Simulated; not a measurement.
# Angle-resolved view of the (100) face of fcc Al (4-atom slab), part 2 of 3

Aim: the bands that angle-resolved photoemission would see on the (100) face of fcc Al (4-atom slab), and the vacuum level.

What experiments report for this system:
- Work function, clean Al(100): 4.41 eV (quoted literature experimental value). Quoted in “Microstructure, Corrosion and Mechanical Properties of TiC Particles/Al-5Mg Composite Fillers for Tungsten Arc Welding of 5083 Aluminum Alloy”, 2019, pmc:6766326.
- Band energy, surface-state band bottom at Gamma-bar, energy below Fermi level: 2.76 eV (angle-resolved UPS (He I); sputtered and annealed clean single-crystal surface; Band bottom from a parabolic fit to the photoemission dispersion; Table II credits the experimental values to ref. 10). Quoted in “Theoretical analysis of the electronic structure of the stable and metastable c(2x2) phases of Na on Al(001): Comparison with angle-resolved ultra-violet photoemission spectra”, 1998, arxiv:cond-mat/9808012.

DFT, PBEsol, plane-wave PAW, scalar-relativistic; PAW set soft_1.

So far, work function, upper face (eV): step 2 (relaxing the atoms) 4.39.

### Step 3. Bands by layer (continued)

A(k,E), middle over k along the path and E. Zero: Fermi level.

Ten even steps from '_' (0.01 eV⁻¹) to '@' (1.77 eV⁻¹), each cell a mean:
```
==::--....::..::----________..::::____..__::::..____====::==
..::::..--....==----..______..::....__....__________**--....
..::==::::..--::::__..........::__________________::--==::..
==--==::..----::..____________::____......______::::..==::==
====..::::++::--________________::__........::--::____==++==
..==..--++..--::________________::..::__..----..______--**..
----==++--::--..________________....__....__________..--==--
@@**++..::==____..______________::..__....__________--..::@@
==::::::==::______..__________..__::__..__________::::__::==
::::====......______..........____..::....____..--::__..::::
##++--::____..____________________..--__....::--::____::::##
--::......____..__________________::......==--..____::..++--
__::..__..______..______________..__::....________..::--==__
__....____________....________..______::..______..::..**..__
__..::..__..________..........________--..__..::::..++::____
____::..____..______________________..::..::::....==++______
____....____..______________________....::......++**..______
______::..____..__________________..____--::--****..________
______....______..______________..______::%%##==..__________
________::________....________..______..::::..______________
________::..________..::..::..________..::__________________
__________::__________________________::..__________________
```
Columns: k along the path (Å⁻¹) from 0 to 3.75; rows upwards: E (eV) from -7.7 to 2.34.

Peaks of A(k,E) at the labelled points: for each region the eleven nearest the zero at most, each over 6 % of that point's highest, and the highest may be left out; weight and spread sum the levels within three half widths or 0.3 eV, so near peaks share levels. Peaks of the spectral function, the first 40 of 42 rows:

```
point  weight on  E (eV)  A (1/eV)  weight near the peak  rms spread of levels (eV)
    M      total   -2.46     3.366                     2                          0
    M      total   -1.14     6.543                     4                      0.005
    M      total    0.32     3.979                     4                      0.209
    M      total     0.7     3.957                     4                      0.209
    M      total    2.18     3.396                     2                          0
    M        top   -2.46     0.609                 0.348                          0
    M        top   -1.14      1.91                 1.166                      0.005
    M        top    0.32     1.582                 1.528                      0.208
    M        top     0.7      1.42                 1.528                      0.208
    M        top    2.18      1.15                 0.678                          0
    M     middle   -2.46     2.149                 1.306                          0
    M     middle   -1.14     2.728                 1.671                      0.004
    M     middle    0.34     0.818                 0.946                      0.201
    M     middle    0.72     1.117                 0.946                      0.201
    M     middle    2.18     1.096                 0.644                          0
    Γ      total   -7.18     1.604                     1                          0
    Γ      total    -4.4     1.614                     1                          0
    Γ      total   -2.08     1.613                     1                          0
    Γ      total    1.28     1.613                     1                          0
    Γ        top   -7.18     0.548                 0.342                          0
    Γ        top    -4.4     0.568                 0.351                          0
    Γ        top   -2.08     0.648                 0.402                          0
    Γ        top    1.28     0.581                  0.36                          0
    Γ     middle   -7.18     0.507                 0.317                          0
    Γ     middle    -4.4     0.479                 0.298                          0
    Γ     middle   -2.08     0.317                 0.195                          0
    Γ     middle    1.28     0.434                 0.271                          0
    X      total   -6.18     3.264                     2                          0
    X      total    -4.8     3.285                     2                          0
    X      total   -2.84     3.249                     2                          0
    X      total    -0.1     3.225                     2                          0
    X      total     2.2     3.216                     2                          0
    X        top   -6.18     0.612                 0.364                          0
    X        top    -4.8     1.306                 0.805                          0
    X        top   -2.84      1.11                 0.683                          0
    X        top    -0.1     1.141                 0.707                          0
    X        top     2.2     1.271                 0.792                          0
    X     middle   -6.18     2.042                 1.272                          0
    X     middle    -4.8     0.676                 0.391                          0
    X     middle   -2.84      1.03                 0.635                          0
```

The DOS has structure finer than the step of the table below, so its rows give means over 0.5 eV, whole bins alone (the curve runs from -12.4 to 2.77 eV). Peaks (eV: height): total -3.42: 1.84, -2.73: 2.16, -1.73: 2.22, -0.82: 2.04, 0.07: 2.92, 1.57: 2.97, 2.17: 2.79; Al 3p -2.73: 1.44, -1.73: 1.59, -0.82: 1.49, 0.07: 2.05, 0.78: 1.27, 1.57: 1.93, 2.17: 1.93; Al 3s -4.72: 0.613, -4.03: 0.688, -3.42: 0.646, -2.73: 0.687, -1.62: 0.644, -0.03: 0.743, 1.57: 0.789.

The DOS by E, zero at the Fermi level; means over each step; values in states/eV/cell:

```
E (eV)    total   Al 3p    Al 3s
 -11.5        0       0        0
 -11.0  0.00474  9.1e-4  0.00383
 -10.5    0.240  0.0702    0.169
 -10.0    0.351   0.160    0.191
  -9.5    0.350   0.192    0.157
  -9.0    0.707   0.402    0.304
  -8.5    0.688   0.415    0.271
  -8.0    0.658   0.414    0.242
  -7.5    0.767   0.492    0.273
  -7.0     1.09   0.682    0.407
  -6.5    0.883   0.556    0.323
  -6.0     1.26   0.810    0.445
  -5.5    0.989   0.639    0.344
  -5.0     1.09   0.691    0.386
  -4.5     1.25   0.772    0.468
  -4.0     1.37   0.818    0.537
  -3.5     1.56   0.968    0.563
  -3.0     1.53   0.999    0.507
  -2.5     1.36   0.929    0.410
  -2.0     1.77    1.22    0.514
  -1.5     2.02    1.41    0.571
  -1.0     1.79    1.30    0.437
  -0.5     1.41    1.02    0.341
   0.0     2.29    1.58    0.612
   0.5     1.79    1.31    0.404
   1.0     1.60    1.06    0.428
   1.5     2.35    1.56    0.593
   2.0     2.18    1.47    0.508
   2.5     1.85    1.21    0.425
```

This run's widths, added to any smearing of the DOS itself: Gaussian 0.15 eV, Lorentzian 0.05 eV. Intensity against binding energy, zero at the Fermi level; values in % of the maximum within 13 eV:

```
binding energy (eV)  21.2 eV  40.8 eV  1486.7 eV  2984.3 eV  9251.7 eV
               -1.0    0.554    0.551      0.557      0.552      0.548
               -0.5     1.25     1.25       1.26       1.25       1.24
                0.0     49.5     48.7       51.2       51.2       51.2
                0.5     55.6     57.3       50.5       48.5       46.8
                1.0     80.7     81.5       75.5       73.2       71.2
                1.5     95.6     95.6       95.8       94.9       94.1
                2.0     86.9     86.6       87.9       87.3       86.8
                2.5     63.0     62.3       63.9       63.5       63.1
                3.0     68.8     66.4       73.0       73.4       73.8
                3.5     84.3     81.0       92.9       94.5       95.8
                4.0     80.9     76.6       91.9       94.1       96.0
                4.5     63.8     60.7       70.8       72.1       73.1
                5.0     52.2     49.7       56.9       57.7       58.3
                5.5     52.9     51.0       56.9       57.5       58.0
                6.0     66.7     62.8       72.5       73.3       74.1
                6.5     44.0     41.7       48.4       49.1       49.7
                7.0     59.9     56.2       66.6       67.8       68.8
                7.5     40.6     38.2       44.3       44.8       45.3
                8.0     32.1     29.9       35.6       36.2       36.7
                8.5     30.3     27.9       34.6       35.5       36.2
                9.0     40.6     36.5       48.2       49.9       51.3
                9.5     17.9     15.8       21.6       22.4       23.1
               10.0     17.8     15.2       23.4       24.7       25.9
               10.5     17.1     13.9       25.1       27.2       29.0
               11.0    0.641    0.545      0.866      0.923      0.971
               11.5        -    0.226      0.314      0.328      0.340
               12.0        -    0.153      0.202      0.210      0.216
```

Maxima picked by a test of local sharpness, so broad peaks and shoulders can be missing; peaks within 0.45 eV of a curve's cut are left out. Valence peaks, by row, the first 40 of 70 rows:

```
photon energy (eV)  binding energy (eV)  height (% of the maximum within 13 eV)  main shell  its share (%)
              21.2                 9.75                                   23.68       Al 3s          66.86
              21.2                    9                                   41.09       Al 3s          62.59
              21.2                  8.3                                   50.53       Al 3s          57.52
              21.2                 7.55                                   41.02       Al 3s           54.8
              21.2                  6.9                                   69.45       Al 3s          56.64
              21.2                    6                                   67.35       Al 3s          54.67
              21.2                 4.75                                   79.53       Al 3s          56.75
              21.2                    4                                   82.98       Al 3s          59.03
              21.2                 3.45                                   87.44       Al 3s          55.49
              21.2                  2.7                                    96.3       Al 3s          51.14
              21.2                 1.65                                     100       Al 3p          52.22
              21.2                 0.85                                   87.88       Al 3p          58.06
              21.2                  0.3                                   69.65       Al 3p          50.24
              21.2                 0.15                                   70.18       Al 3s          51.98
              40.8                 9.75                                    20.6       Al 3s          57.01
              40.8                    9                                   36.96       Al 3s          53.86
              40.8                  8.3                                   46.55       Al 3p          51.75
              40.8                 7.55                                    38.6       Al 3p           54.5
              40.8                  6.9                                   65.43       Al 3p          51.86
              40.8                    6                                   63.43       Al 3p          54.21
              40.8                 4.75                                   74.84       Al 3p          52.47
              40.8                    4                                   78.54       Al 3p          50.27
              40.8                 3.45                                    83.9       Al 3p          54.24
              40.8                  2.7                                   94.56       Al 3p          58.07
              40.8                 1.65                                     100       Al 3p          61.11
              40.8                 0.85                                   89.95       Al 3p          67.68
              40.8                  0.3                                   68.82       Al 3p             61
              40.8                 0.15                                   68.88       Al 3p          58.81
              1487                 10.2                                   31.54       Al 3s          92.89
              1487                    9                                   48.82       Al 3s          86.86
              1487                  8.3                                   56.87       Al 3s          84.29
              1487                 7.55                                   44.69       Al 3s          82.77
              1487                  6.9                                   76.95       Al 3s          83.72
              1487                    6                                   73.17       Al 3s          82.64
              1487                 4.75                                   88.42       Al 3s          83.86
              1487                    4                                   94.35       Al 3s           85.1
              1487                 3.45                                   95.73       Al 3s          83.21
              1487                  2.7                                     100       Al 3s          80.56
              1487                 2.05                                   88.26       Al 3s          79.69
              1487                  1.6                                    99.6       Al 3s          78.99
```

The planar mean, electrostatic potential oscillates, so the rows of the table below give means over windows of 1.04 Å about each position, cut where the curve ends. Its maxima inside the range that stand out by 2 % of the span (Å: eV): 7.0: -4.37, 8.0: -1.67, 9.1: -4.54, 10.1: -2.21, 11.0: -4.54, 12.0: -1.67, 13.1: -4.37. Its minima: 6.5: -4.86, 7.3: -5.05, 8.6: -5.15, 9.4: -5.22, 10.7: -5.22, 11.5: -5.15, 12.8: -5.05, 13.5: -4.86.

From the Fermi level. Table of planar mean, electrostatic potential by z; means over each step:

z (Å), planar mean, electrostatic potential (eV) and a bar from the least value:
```
     0.52       4.29 ##############################
     1.56       4.29 ##############################
     2.60       4.29 ##############################
     3.64       4.28 ##############################
     4.68       4.08 #############################
     5.72       1.50 #####################
     6.76      -4.47 #
     7.80      -3.20 #####
     8.84      -4.76 
     9.88      -3.57 ####
    10.92      -4.86 
    11.96      -3.16 ######
    13.00      -4.67 #
    14.04      -0.74 #############
    15.08       3.81 ############################
    16.12       4.26 ##############################
    17.16       4.29 ##############################
    18.20       4.29 ##############################
    19.24       4.29 ##############################
```

Run time: 1.8 s on 4 threads of AMD EPYC 9R14 (Zen 4), shared host (SCF, states at listed k-points and DOS, PBEsol, Al, 4 atoms, k-mesh 14×14×1, cutoff 420 eV).

(Continued in part 3 of 3.)

[Logs are printed without paths, hosts, clocks, repeated set-up lines and the standing remarks that a program may print on its own settings, such as how far it seeks lower states.]

[Hosts, paths, dates, database ids (printed as entryN), source tags and the programs' standing remarks are cut or masked in the printed files.]

[Maps of the electrostatic potential energy from the program leave out the sawtooth potential of an applied field or a dipole correction, so their vacuum need not be flat; work functions include it.]
